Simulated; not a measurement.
# PtSe2 (model structure): convergence and level of theory in optics, part 2 of 2

Settings are changed, step by step, from a base run on PtSe2 (model structure). The cell was made here by substitution or stacking, whether or not such a phase is known.

DFT, PBE, plane-wave PAW, default files, scalar-relativistic, independent-particle optical response without local fields.

So far. Step 4 (Scissors of 1.5 eV): The static polarisability goes from 8.55 to 5.48 Å, the least direct gap goes from 1.55 to 3.05 eV, the onset goes from 1.55 to 3.05 eV and the strongest peak, at 6.35 eV before, now lies at 3.33 eV, at about the same cost. Step 5 (Functional PBEsol): The static polarisability goes from 8.55 to 8.77 Å, the least direct gap goes from 1.55 to 1.52 eV, the onset goes from 1.55 to 1.52 eV and the strongest peak goes from 6.35 to 6.29 eV, at about the same cost.

**7. Settings drawn wide (continued)**

The absorbance of the free sheet has structure finer than the step of the table below, so its rows give means over 0.5 eV, whole bins alone (the curve runs from 0 to 15 eV). Peaks (eV: height): base run 1.85: 19.9, 2.75: 16.2, 3.55: 11.9, 5.10: 7.80, 6.35: 20.9, 10.85: 11.7, 12.30: 15.6; settings drawn wide 1.85: 19.9, 2.75: 16.2, 3.55: 11.9, 5.10: 7.80, 6.35: 20.8, 10.85: 11.6, 12.30: 15.6.

The runs together. The absorbance of the free sheet by photon energy; means over each step:

```
photon energy (eV)  base run (%)  settings drawn wide (%)
               1.0        8.9e-5                   8.8e-5
               1.5          6.95                     6.94
               2.0          16.1                     16.1
               2.5          12.5                     12.5
               3.0          12.0                     12.0
               3.5          10.3                     10.3
               4.0          8.02                     8.02
               4.5          6.00                     6.00
               5.0          6.35                     6.34
               5.5          6.48                     6.49
               6.0          15.6                     15.6
               6.5          16.8                     16.7
               7.0          11.5                     11.5
               7.5          6.30                     6.26
               8.0          4.95                     4.95
               8.5          4.57                     4.56
               9.0          4.63                     4.63
               9.5          7.07                     7.07
              10.0          7.35                     7.37
              10.5          8.73                     8.73
              11.0          10.5                     10.4
              11.5          10.2                     10.2
              12.0          10.3                     10.3
              12.5          10.7                     10.8
              13.0          8.54                     8.53
              13.5          7.49                     7.47
              14.0          7.14                     7.16
              14.5          6.73                     6.72
```

The static polarisability hardly moves (8.546 to 8.544 Å), the least direct gap stays at 1.55 eV, the onset stays at 1.55 eV and the strongest peak stays at 6.35 eV, at 3.5 times the base run's time.

**8. Functional LDA**

The cell stays as it is, so only the potential changes with the functional.

This step: DFT, LDA, plane-wave PAW, default files, scalar-relativistic, independent-particle optical response without local fields.

Contents of input.yaml:

```yaml
crystal:
  lattice:
    - [3.7483871991, -2.9e-09, 0.0]
    - [-1.874193597, 3.2461985391, 0.0]
    - [0.0, 0.0, 17.62]
  atoms:
    - { symbol: Pt, position: [0.3333333333, 0.6666666667, 0.5] }
    - { symbol: Se, position: [0.0, 0.0, 0.5742150651] }
    - { symbol: Se, position: [0.6666666667, 0.3333333333, 0.4257849349] }
kpoints:
  mp_grid: { grid: [8, 8, 1] }
scf:
  occupations: { method: fixed }
hamiltonian:
  xc: lda
  pseudopotentials: { kind: paw }
output:
  optics:
    e_range: [0, 15]
    de: 0.05
    sigma: 0.1
    nscf_kmesh: { grid: [15, 15, 1] }
    bands: { spectra_wanted_up_to: 15 }
```

The run is started by

```console
$ dft run input.yaml --threads 4 --pin off --max-ram 8192MiB --backend cpu --events-out ev --progress --plain --runs-dir out
```

Wall time 15 s (4 threads of Intel Xeon Platinum 8559C (Emerald Rapids), shared host); peak memory 1.3 GiB.

Numbers from this step:

```
static polarisability along x                         : 9.101 Å
onset (0.5 % absorbance, or the direct gap if higher) : 1.481 eV
strongest absorbance peak                             : 1.760 eV
peak absorbance                                       : 20.03 %
least direct gap on the mesh                          : 1.481 eV
spectra valid up to                                   : 20.78 eV
program's estimate of the k-sum error in Im epsilon   : 0.05 %
electrons in the f-sum                                : 21.62
```

The absorbance of the free sheet has structure finer than the step of the table below, so its rows give means over 0.5 eV, whole bins alone (the curve runs from 0 to 15 eV). Peaks (eV: height): base run 1.85: 19.9, 2.75: 16.2, 3.55: 11.9, 5.10: 7.80, 6.35: 20.9, 10.85: 11.7, 12.30: 15.6; functional LDA 1.75: 20.0, 2.75: 16.2, 3.50: 11.9, 5.10: 8.03, 6.20: 19.7, 10.85: 11.5, 12.25: 15.2.

The runs together. Table of absorbance of the free sheet by photon energy; means over each step:

```
photon energy (eV)  base run (%)  functional LDA (%)
               0.5             0                   0
               1.0        8.9e-5             0.00357
               1.5          6.95                9.91
               2.0          16.1                14.8
               2.5          12.5                12.6
               3.0          12.0                11.3
               3.5          10.3                10.4
               4.0          8.02                7.71
               4.5          6.00                6.37
               5.0          6.35                6.59
               5.5          6.48                8.49
               6.0          15.6                16.9
               6.5          16.8                15.3
               7.0          11.5                10.1
               7.5          6.30                6.37
               8.0          4.95                4.61
               8.5          4.57                4.57
               9.0          4.63                4.99
               9.5          7.07                7.40
              10.0          7.35                6.95
              10.5          8.73                9.08
              11.0          10.5                10.3
              11.5          10.2                9.90
              12.0          10.3                10.6
              12.5          10.7                9.85
              13.0          8.54                8.44
              13.5          7.49                7.38
              14.0          7.14                6.87
              14.5          6.73                6.58
```

The static polarisability goes from 8.55 to 9.10 Å, the least direct gap goes from 1.55 to 1.48 eV, the onset goes from 1.55 to 1.48 eV and the strongest peak, at 6.35 eV before, now lies at 1.76 eV (another peak of like height takes the lead), at about the same cost.

**9. The ladder**

Missteps, static runs and runs along another axis are left out of this table.

Times are for 4 threads of Intel Xeon Platinum 8559C (Emerald Rapids), shared host. Results by setting:

```
no.                  run  static polarisability along x (Å)  onset (0.5 % absorbance, or the direct gap if higher) (eV)  strongest absorbance peak (eV)  time  memory (GiB)
  1             spectrum                              8.546                                                       1.551                           6.347  15 s           1.3
  2   scissors of 1.5 eV                              5.481                                                       3.051                           3.329  14 s           1.3
  3    functional PBEsol                              8.768                                                       1.522                           6.294  14 s           1.3
  4  settings drawn wide                              8.544                                                       1.552                           6.346  52 s           1.8
  5       functional LDA                              9.101                                                       1.481                           1.760  15 s           1.3
```

**10. Summary of results**

* static polarisability along x: 8.55 Å
* onset (0.5 % absorbance, or the direct gap if higher): 1.55 eV
* strongest absorbance peak: 6.35 eV
* peak absorbance: 20.9 %

What this shows: The static polarisability, missteps apart, moves most in “scissors of 1.5 eV” (-36 %), “functional LDA” (+7 %) and “functional PBEsol” (+3 %). It changes by under 1 % in “settings drawn wide”. Lines 0.1 eV wide carry a tail of absorption under the direct gap, past the threshold already at 1.37 eV. Across the runs of step 9 the static polarisability along x runs from 5.48 Å (scissors of 1.5 eV) to 9.10 Å (functional LDA), while the wall time spans a factor of 3.8. Excitons and phonon-assisted transitions are missing, and so are local fields; PBE gaps are as a rule too small, which pulls the onset down and the polarisability up. In the base run ε includes the program's bounded estimate of what the bands above those summed add. Spin-orbit coupling is left out although heavy atoms are present. In the base run the cell is 17.6 Å high, and the in-plane polarisability is (ε − 1) times that height over 4π; a run in another cell uses its own height.

[Logs are printed without paths, hosts, clocks, repeated set-up lines and the standing remarks that a program may print on its own settings, such as how far it seeks lower states.]

[Hosts, paths, dates, database ids (printed as entryN), source tags and the programs' standing remarks are cut or masked in the printed files.]
